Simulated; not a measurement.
# 2H-MoSe2 monolayer in a perpendicular field, part 4 of 4

Wanted: the out-of-plane response of the 2H-MoSe2 monolayer. A positive field points along +c.

Plane-wave DFT, r2SCAN-D4, built-in PAW (set soft_1); PAW set soft_1 (the session's first sound run).

So far, equivalent conductor thickness p/(ε₀AE) (Å): step 8 (response, atoms held, r2SCAN-D4) 5.49; step 11 (ions relaxed, r2SCAN-D4) 5.49; step 14 (LDA) 5.55; step 17 (PBE) 5.55.

**19. Same geometry, cutoff 500 eV, functional r2SCAN (run 2)**

Level of this step: plane-wave DFT, r2SCAN, built-in PAW (set soft_1); PAW set soft_1.

The same run in the opposite field.

Contents of input.yaml:

```yaml
crystal:
  lattice:
    - [3.307014384, 0.0, 0.0]
    - [-1.653507192, 2.8639584672, 0.0]
    - [0.0, 0.0, 21.3099348791]
  atoms:
    - { symbol: Se, position: [0.3333333333, 0.6666666667, 0.4223382216] }
    - { symbol: Mo, position: [0.0, 0.0, 0.5] }
    - { symbol: Se, position: [0.3333333333, 0.6666666667, 0.5776617784] }
kpoints:
  mp_grid: { grid: [6, 6, 1] }
hamiltonian:
  xc: r2scan
  pseudopotentials: { kind: paw, paw: { folder: soft_1 } }
scf:
  occupations: { method: fermi_dirac, width: 0.05 }
  convergence: { dr2_threshold: 1.0e-09 }
efield:
  axis: 3
  dipole_correction: true
  ramp_position: 0.9484
  ramp_width: 0.1032
  amplitude: -0.1
output:
  write_potential: true
  write_density: true
  volumetric_format: npy
```

Run with:

```sh
$ dft run input.yaml --threads 4 --pin off --max-ram 6144MiB --backend cpu --events-out ev --progress --plain --runs-dir out
```

Numbers of over 12 decimals in the logs are rounded to 6 here.

What it wrote:

```text
[...]
Crystal: 3 atoms, lattice volume = 201.830 Å³
Basis set: ecut = 500 eV, 5057 PW (Γ), exchange–correlation on 100×100×640 points (64 copies of the dense FFT grid, shifted against one another)
Bands: 28, of which v1, the nominal top of the filled ones, is band 23 counted from 1 (22 counted from 0)
Symmetry: 6 space group operations
k-points: 7 of 36 (time reversal used)
[...]
k-point 0: bands = [... 19 lower, -2.3456, -1.7073, -1.7073, -0.6466, 2.5920, 2.5920, 2.8433, 2.8433, ... 1 higher]
  k-point 1: bands = [... 19 lower, -2.3711, -2.2539, -1.5185, -0.8645, 1.8518, 2.1345, 2.3413, 3.0906, ... 1 higher]
  k-point 2: bands = [... 19 lower, -3.0633, -2.1684, -1.5940, -1.4347, 1.6920, 1.7050, 2.8692, 3.6848, ... 1 higher]
  k-point 6: bands = [... 19 lower, -4.0189, -3.4973, -2.6755, -0.4297, 1.1261, 2.4088, 2.8625, 4.2728, ... 1 higher]
[key lines of the parts left out:]
SCF converged after 12 iterations
Free energy (F): -15926.104925 eV
Fermi energy:    0.347969 eV
Dipole field:    D = -0.025742 V/Å  (p = -0.028712 e·Å, saw-weighted, corrected)
```

Run time: 4.2 s. Hardware: 4 threads of Arm Neoverse V2, shared host; peak memory 0.78 GiB.

The dipole is -0.0287 e·Å.

**20. Response at this level**

This step: plane-wave DFT, r2SCAN, built-in PAW (set soft_1); response to a field along the normal, atoms held; PAW set soft_1.

The induced dipole is that of a conductor 5.49 Å thick.

**21. Same geometry, cutoff 420 eV, functional HSE06**

This step: plane-wave DFT, HSE06, built-in PAW (set soft_1); PAW set soft_1.

The geometry is kept and the functional is HSE06; other changes against the main runs: SCF threshold 1.0e-10 → 1.0e-09 eV, cutoff 500 → 420, k-mesh 18×18×1 → 6×6×1 and no dispersion term, which doesn't act on the electrons.

Changes to input.yaml since step 19:

```diff
@@ -12,3 +12,3 @@
 hamiltonian:
-  xc: r2scan
+  xc: hse06
   pseudopotentials: { kind: paw, paw: { folder: soft_1 } }
@@ -22,3 +22,3 @@
   ramp_width: 0.1032
-  amplitude: -0.1
+  amplitude: 0.1
 output:
```

What it wrote:

```text
[...]
Crystal: 3 atoms, lattice volume = 201.830 Å³
Basis set: ecut = 420 eV, 4007 PW (Γ)
Bands: 28, of which v1, the nominal top of the filled ones, is band 23 counted from 1 (22 counted from 0)
Symmetry: 6 space group operations
k-points: 7 of 36 (time reversal used)
[...]
k-point 0: bands = [... 19 lower, -2.7148, -1.9592, -1.9592, -0.9163, 2.9309, 2.9309]
  k-point 1: bands = [... 19 lower, -2.7608, -2.5561, -1.8266, -1.1565, 2.1014, 2.3929]
  k-point 2: bands = [... 19 lower, -3.4442, -2.5297, -1.8906, -1.7749, 1.9381, 1.9723]
  k-point 6: bands = [... 19 lower, -4.5319, -3.9501, -3.0702, -0.6140, 1.2913, 2.7065]
  guard bands above this table: 3 of the run's 28 bands. The solve was not asked for them (output.publish_guard_bands: true or output.eigenvalues: true publishes all)
[key lines of the parts left out:]
Free energy (F): -15901.219979 eV
Fermi energy:    0.338491 eV
Dipole field:    D = 0.025757 V/Å  (p = 0.028729 e·Å, saw-weighted, corrected)
```

Elapsed: 19 s, on 4 threads; peak memory 2.4 GiB.

A gap read on the k-mesh alone can miss the band edges.

The dipole is 0.0287 e·Å.

**22. Same geometry, cutoff 420 eV, functional HSE06 (run 2)**

The same run in the opposite field.

Changes to input.yaml since step 21:

```diff
@@ -22,3 +22,3 @@
   ramp_width: 0.1032
-  amplitude: 0.1
+  amplitude: -0.1
 output:
```

What it wrote:

```text
[...]
Crystal: 3 atoms, lattice volume = 201.830 Å³
Basis set: ecut = 420 eV, 4007 PW (Γ)
Bands: 28, of which v1, the nominal top of the filled ones, is band 23 counted from 1 (22 counted from 0)
Symmetry: 6 space group operations
k-points: 7 of 36 (time reversal used)
[...]
--- Band table (eV; the first three rows and the last of 7) ---
  k-point 0: bands = [... 19 lower, -2.7148, -1.9592, -1.9592, -0.9163, 2.9309, 2.9309]
  k-point 1: bands = [... 19 lower, -2.7607, -2.5561, -1.8266, -1.1565, 2.1014, 2.3929]
  k-point 2: bands = [... 19 lower, -3.4442, -2.5297, -1.8906, -1.7749, 1.9381, 1.9723]
  k-point 6: bands = [... 19 lower, -4.5319, -3.9501, -3.0702, -0.6140, 1.2913, 2.7065]
[...]
[key lines of the parts left out:]
Free energy (F): -15901.219979 eV
Fermi energy:    0.338493 eV
Dipole field:    D = -0.025758 V/Å  (p = -0.028730 e·Å, saw-weighted, corrected)
```

Run time: 18 s. Hardware: 4 threads; peak memory 2.4 GiB; 68 s of CPU time.

The dipole is -0.0287 e·Å.

**23. Side by side**

Times are for 4 threads of Arm Neoverse V2, shared host. Results by setting:

| no. | functional | field | dipole along the normal (e·Å) | time | memory (GiB) |
| --- | --- | --- | --- | --- | --- |
| 1 | lda | 0.1 V/Å | 0.02905 | 1.4 s | 0.42 |
| 2 | lda | -0.1 V/Å | -0.02905 | 1.4 s | 0.41 |
| 3 | pbe | 0.1 V/Å | 0.02905 | 1.5 s | 0.42 |
| 4 | pbe | -0.1 V/Å | -0.02905 | 1.5 s | 0.42 |
| 5 | r2scan | 0.1 V/Å | 0.02871 | 4.1 s | 0.78 |
| 6 | r2scan | -0.1 V/Å | -0.02871 | 4.2 s | 0.78 |
| 7 | hse06 | 0.1 V/Å | 0.02873 | 19 s | 2.4 |
| 8 | hse06 | -0.1 V/Å | -0.02873 | 18 s | 2.4 |

**24. Response at this level**

This step: plane-wave DFT, HSE06, built-in PAW (set soft_1); response to a field along the normal, atoms held; PAW set soft_1.

The induced dipole is that of a conductor 5.49 Å thick.

**25. The same run with other settings**

This step: plane-wave DFT, r2SCAN-D4, built-in PAW (set soft_1), but for the change named below.

A run with a changed input: it repeats the earlier run at 0.1 V/Å with scf.n_extra_bands to 2, basis.ecutwfc to 550 eV and hamiltonian.xc from r2scan to pbesol.

input.yaml, the sections that differ from step 22:

```yaml
kpoints:
  mp_grid: { grid: [18, 18, 1] }
  band_path:
    path: [[0, 0, 0], [0.5, 0, 0], [0.33333333, 0.33333333, 0], [0, 0, 0]]
    npoints: 16
hamiltonian:
  xc: pbesol
  dispersion: d4
  pseudopotentials: { kind: paw, paw: { folder: soft_1 }, xc_functional: pbe }
scf:
  occupations: { method: fermi_dirac, width: 0.05 }
  convergence: { dr2_threshold: 1.0e-10 }
  n_extra_bands: 2
efield:
  axis: 3
  dipole_correction: true
  ramp_position: 0.9484
  ramp_width: 0.1032
  amplitude: 0.1
basis:
  ecutwfc: "550 eV"
# crystal, output: as in step 22
```

What it wrote:

```text
[...]
Crystal: 3 atoms, lattice volume = 201.830 Å³
Basis set: ecut = 550 eV, 5913 PW (Γ)
Bands: 25, of which v1, the nominal top of the filled ones, is band 23 counted from 1 (22 counted from 0)
Symmetry: 6 space group operations
k-points: 37 of 324 (time reversal used)
[...]
SCF iter   1: F=—  HF=-15749.683712 eV  |F-HF|=—  |Δ(HF+E_count)|=         —  Δρ=3.92e-2  dr2=4.54e0  ethr=3.10e-3  p=0.030 e·Å  D=2.68e-2 V/Å  ΔV_dip=-0.57 eV  dr2_dipole=3.39e-5  V_vac-E_F(+/−)=5.72/4.45 eV  ⟨swp⟩=8.9  Hψ=4375  notcnv=0
[...]
SCF iter  14: F=-15748.583615 eV  HF=-15748.583615 eV  |F-HF|=1.09e-11  |Δ(HF+E_count)|=  1.82e-11  Δρ=7.69e-8  dr2=2.07e-11  ethr=1.00e-12  p=0.029 e·Å  D=2.60e-2 V/Å  ΔV_dip=-0.55 eV  dr2_dipole=4.33e-12  V_vac-E_F(+/−)=5.27/3.98 eV  ⟨swp⟩=4.2  Hψ=2613  notcnv=0
SCF 1 converged in 14 iterations: F = -15748.583615 eV  dr2 = 2.07e-11
[...]
SCF converged after 14 iterations
Free energy (F): -15748.583615 eV
[...]
Internal energy: -15748.583615 eV  (E = F + TS)
E sigma→0 (E₀):  -15748.583615 eV
Entropy (-TS):   -0.000000 eV (-0.000 meV/atom)
Fermi energy:    0.430480 eV
Dipole field:    D = 0.026002 V/Å  (p = 0.029002 e·Å, saw-weighted, corrected)
Work function:   not extracted (applied field tilts the vacuum); planar V_es + V_field profile in the machine report
[...]
--- Band table (eV; the first three rows and the last of 37) ---
  k-point 0: bands = [... 19 lower, -2.1050, -1.4820, -1.4820, -0.5317, 2.5841, 2.5841]
  k-point 1: bands = [... 19 lower, -2.2739, -1.5540, -1.3743, -0.5445, 2.4432, 2.6386]
  k-point 2: bands = [... 19 lower, -2.3204, -1.7470, -1.2553, -0.5995, 2.1730, 2.2071]
  k-point 36: bands = [... 19 lower, -3.7138, -3.2412, -2.3867, -0.3073, 1.1594, 2.3259]
```

Elapsed: 13 s, on 4 threads; peak memory 0.69 GiB; 52 s of CPU time.

This step gave:

* dipole along the normal: 0.02900 e·Å
* gap along the path: 1.467 eV
* smallest direct gap along the path: 1.467 eV
* gap, the smaller of path and mesh: 1.467 eV

The electronic bands at the labelled points (eV, zero at the Fermi level of the run, which the smearing sets inside the gap):

| point | band 20 | band 21 | band 22 | band 23 | band 24 | band 25 |
| --- | --- | --- | --- | --- | --- | --- |
| Γ | -2.54 | -1.91 | -1.91 | -0.96 | 2.15 | 2.15 |
| halfway | -2.86 | -2.17 | -2.04 | -1.52 | 1.14 | 1.56 |
| M | -3.53 | -2.58 | -1.44 | -1.41 | 1.17 | 1.60 |
| halfway | -3.72 | -3.03 | -2.59 | -0.99 | 1.11 | 1.89 |
| K | -4.14 | -3.67 | -2.82 | -0.74 | 0.73 | 1.90 |
| halfway | -3.66 | -2.48 | -1.71 | -1.46 | 0.93 | 1.50 |
| Γ | -2.54 | -1.91 | -1.91 | -0.96 | 2.15 | 2.15 |

The electronic bands as a text plot (rows in eV):

```
    2.0 |++++                      ++++++++++++              ++++
    1.6 |   ++++++++      +++++++++            ++++++++  ++++
    1.3 |      ++++++++++++++++++++            ++      +++
    0.9 |                          +++++  +++++  ++++++
    0.6 |                               ++
    0.2 |
   -0.1 |
   -0.5 |
   -0.9 |****                     *************             *****
   -1.2 |    ******           ****             ****    *****
   -1.6 |   ****   ************                    ************
   -1.9 |****   ******         **                ***         ****
   -2.3 |    ************        *             **     *** ***
   -2.7 |**********      **********************    ***   ********
   -3.0 |******    ***             *             **    **   *****
   -3.4 |   ****      *********     *           *     *  ****
   -3.7 |      ****            *****************************
   -4.1 |       ****                   *********    ** **
   -4.5 |          *********************  ***   *******
   -4.8 |             **                **       **
   -5.2 |               **              **      *   **
   -5.5 |       ******    **************  **********  ****
   -5.9 |   ****      ***          *********              ***
   -6.2 |***             **********                          ****
         Γ                   M           K                      Γ
```

| quantity | this run | earlier run | difference |
| --- | --- | --- | --- |
| dipole along the normal (e·Å) | 0.02900 | 0.02872 | 2.8e-4 |
| gap along the path (eV) | 1.467 | 1.557 | -0.090 |
| smallest direct gap along the path (eV) | 1.467 | 1.557 | -0.090 |

What moves beyond 0.01 in its unit (for the dipole 0.5 % and 5e-5 e·Å): gap along the path (-0.0905 eV), smallest direct gap along the path (-0.0905 eV) and dipole along the normal (+0.000285 e·Å).

**26. The same run with other settings**

This step: plane-wave DFT, r2SCAN-D4, built-in PAW (set soft_1).

Another changed input: it repeats the earlier run at 0.1 V/Å with kpoints.mp_grid.shift to [0.5, 0.5, 0.0] and scf.algorithm to density_mixing.

input.yaml, the sections that differ from step 25:

```yaml
kpoints:
  mp_grid: { grid: [18, 18, 1], shift: [0.5, 0.5, 0.0] }
  band_path:
    path: [[0, 0, 0], [0.5, 0, 0], [0.33333333, 0.33333333, 0], [0, 0, 0]]
    npoints: 16
hamiltonian:
  xc: r2scan
  dispersion: d4
  pseudopotentials: { kind: paw, paw: { folder: soft_1 } }
scf:
  occupations: { method: fermi_dirac, width: 0.05 }
  convergence: { dr2_threshold: 1.0e-10 }
  algorithm: density_mixing
# crystal, efield, output: as in step 25
# basis: removed
```

What it wrote:

```text
Warning: crystal.symmetry: narrowed to the stabiliser of the k-point mesh — unitary ops 6 → 2; excluded 4 operations that carry a point of the 18×18×1 mesh (shift [0.5, 0.5, 0]) off the mesh (the run samples exactly the mesh kpoints.mp_grid names, as under crystal.symmetry.detect: false, and its converged state has the mesh's symmetry, not the crystal's; ε∞, the Born charges and the force constants of a linear response (`dielectric:` by the response, `phonons.method: dfpt`) are averaged over those of the crystal's operations that the state keeps within a tolerance, where `mesh_tensors`, `unaveraged_element` or `gamma_mean_max_change_ev_ang2` stands beside them; [rest of the remark cut]
[...]
Crystal: 3 atoms, lattice volume = 201.830 Å³
Basis set: ecut = 500 eV, 5057 PW (Γ), exchange–correlation on 100×100×640 points (64 copies of the dense FFT grid, shifted against one another)
Bands: 28, of which v1, the nominal top of the filled ones, is band 23 counted from 1 (22 counted from 0)
Symmetry: 2 space group operations
k-points: 90 of 324 (time reversal used)
[...]
SCF iter   1: F=—  HF=-15927.443270 eV  |F-HF|=—  |Δ(HF+E_count)|=         —  Δρ=4.13e-2  dr2=5.52e0  dr2_τ=2.19e-1  ethr=3.10e-3  p=0.000 e·Å  D=3.87e-14 V/Å  ΔV_dip=-0.00 eV  dr2_dipole=2.20e-2  V_vac-E_F(+/−)=5.90/4.06 eV  ⟨swp⟩=9.8  Hψ=12872  notcnv=0
[...]
SCF iter  15: F=-15926.437588 eV  HF=-15926.437588 eV  |F-HF|=8.73e-11  |Δ(HF+E_count)|=  2.55e-11  Δρ=1.01e-7  dr2=5.66e-11  dr2_τ=1.44e-13  ethr=1.00e-12  p=0.029 e·Å  D=2.57e-2 V/Å  ΔV_dip=-0.55 eV  dr2_dipole=8.38e-13  V_vac-E_F(+/−)=5.38/4.09 eV  ⟨swp⟩=1.3  Hψ=5529  notcnv=0
SCF 1 converged in 15 iterations: F = -15926.437588 eV  dr2 = 5.66e-11
[...]
SCF converged after 15 iterations
Free energy (F): -15926.437588 eV
[...]
Internal energy: -15926.437588 eV  (E = F + TS)
E sigma→0 (E₀):  -15926.437588 eV
Fermi energy:    0.353146 eV
Dipole field:    D = 0.025744 V/Å  (p = 0.028714 e·Å, saw-weighted, corrected)
Work function:   not extracted (applied field tilts the vacuum); planar V_es + V_field profile in the machine report
[...]
--- Band table (eV; the first three rows and the last of 90) ---
  k-point 0: bands = [... 19 lower, -2.4828, -1.7657, -1.6179, -0.6573, 2.4980, 2.6458, 2.6943, 2.7901, ... 1 higher]
  k-point 1: bands = [... 19 lower, -2.6039, -1.9498, -1.4798, -0.7042, 2.2761, 2.3257, 2.6282, 2.8099, ... 1 higher]
  k-point 2: bands = [... 19 lower, -2.4237, -2.2251, -1.4652, -0.8243, 1.9242, 2.1234, 2.3897, 3.0447, ... 1 higher]
  k-point 89: bands = [... 19 lower, -3.3809, -2.4175, -1.2335, -1.1659, 1.5879, 2.0177, 3.4284, 3.8512, ... 1 higher]
```

Wall time 42 s (4 threads); peak memory 1.3 GiB; 2.8 min of CPU time.

This step gave:

- dipole along the normal: 0.02871 e·Å
- gap along the path: 1.557 eV
- smallest direct gap along the path: 1.557 eV
- gap, the smaller of path and mesh: 1.557 eV

Deep bands are left out, so band numbers here count from the lowest band kept and differ from the log's. Electronic bands along the path, in eV, zero at the Fermi level of the run, which the smearing sets inside the gap; v1 is the highest filled band, c1 the lowest empty one:

| point | v4 | v3 | v2 | v1 | c1 | c2 | c3 | c4 |
| --- | --- | --- | --- | --- | --- | --- | --- | --- |
| Γ | -2.70 | -2.06 | -2.06 | -1.00 | 2.24 | 2.24 | 2.49 | 2.49 |
| halfway | -3.04 | -2.34 | -2.19 | -1.57 | 1.25 | 1.61 | 2.02 | 3.09 |
| M | -3.74 | -2.78 | -1.58 | -1.50 | 1.23 | 1.68 | 3.09 | 3.50 |
| halfway | -3.93 | -3.19 | -2.79 | -1.06 | 1.16 | 1.98 | 2.55 | 3.53 |
| K | -4.37 | -3.85 | -3.03 | -0.78 | 0.77 | 2.06 | 2.51 | 3.92 |
| halfway | -3.86 | -2.63 | -1.87 | -1.55 | 1.03 | 1.57 | 1.78 | 3.35 |
| Γ | -2.70 | -2.06 | -2.06 | -1.00 | 2.24 | 2.24 | 2.49 | 2.49 |

| quantity | this run | earlier run | difference |
| --- | --- | --- | --- |
| dipole along the normal (e·Å) | 0.02871 | 0.02872 | -3.4e-6 |
| gap along the path (eV) | 1.557 | 1.557 | 1.0e-6 |
| smallest direct gap along the path (eV) | 1.557 | 1.557 | 1.0e-6 |

Nothing in the table moves by 0.01 in its unit (for the dipole 0.5 % and 5e-5 e·Å).

**27. Results**

| Item | Value |
| --- | --- |
| gap without field | 1.56 eV |
| ionisation energy, upper face | 5.55 eV |
| electron affinity, upper face | 4.00 eV |
| equivalent conductor thickness, atoms held | 5.49 Å |
| equivalent conductor thickness, atoms relaxed | 5.49 Å |
| equivalent conductor thickness, LDA | 5.55 Å |
| equivalent conductor thickness, PBE | 5.55 Å |
| equivalent conductor thickness, r2SCAN | 5.49 Å |
| equivalent conductor thickness, HSE06 | 5.49 Å |

The induced dipole equals that of a perfect conductor 5.49 Å thick, while the outer atoms lie 3.31 Å apart; an out-of-plane ε follows only once a thickness t is chosen, by 1 − 1/ε = 5.49 Å / t. The gap stays within 0.01 eV of 1.56 eV over the fields run, up to 0.5 V/Å in size. Across the functionals the thickness runs from 5.49 to 5.55 Å; those runs use a coarser k-mesh, so they are to be compared with each other. The measured quasiparticle gap below is for a layer on a substrate, whose screening lowers it, so a free-standing Kohn-Sham gap can come near it by a cancelling of errors. Semilocal functionals give gaps that are too small, and excitons are not included. Spin-orbit coupling is left out, which matters for the bands of elements this heavy.

Calculation against experiment:

| quantity | measured | r2SCAN-D4 | HSE06, on the mesh |
| --- | --- | --- | --- |
| band gap (electronic (quasiparticle) gap, monolayer, monolayer on a substrate) (eV) | 2.22 | 1.56 (-0.66 eV) | 1.91 (-0.31 eV) |

Measured values from pmc:9359982 (2022).

How well it matches: The band gap is off by -0.66 eV at r2SCAN-D4: a clear miss. Of the levels listed, nearest comes HSE06, on the mesh (-0.31 eV). Local and semilocal functionals usually give gaps below the measured ones. Zero-point and thermal motion shift the measured gap.

[Logs are printed without paths, hosts, clocks, repeated set-up lines and the standing remarks that a program may print on its own settings, such as how far it seeks lower states.]

[Hosts, paths, dates, database ids (printed as entryN), source tags and the programs' standing remarks are cut or masked in the printed files.]

[Maps of the electrostatic potential energy from the program leave out the sawtooth potential of an applied field or a dipole correction, so their vacuum need not be flat; planar profiles and work functions include it.]
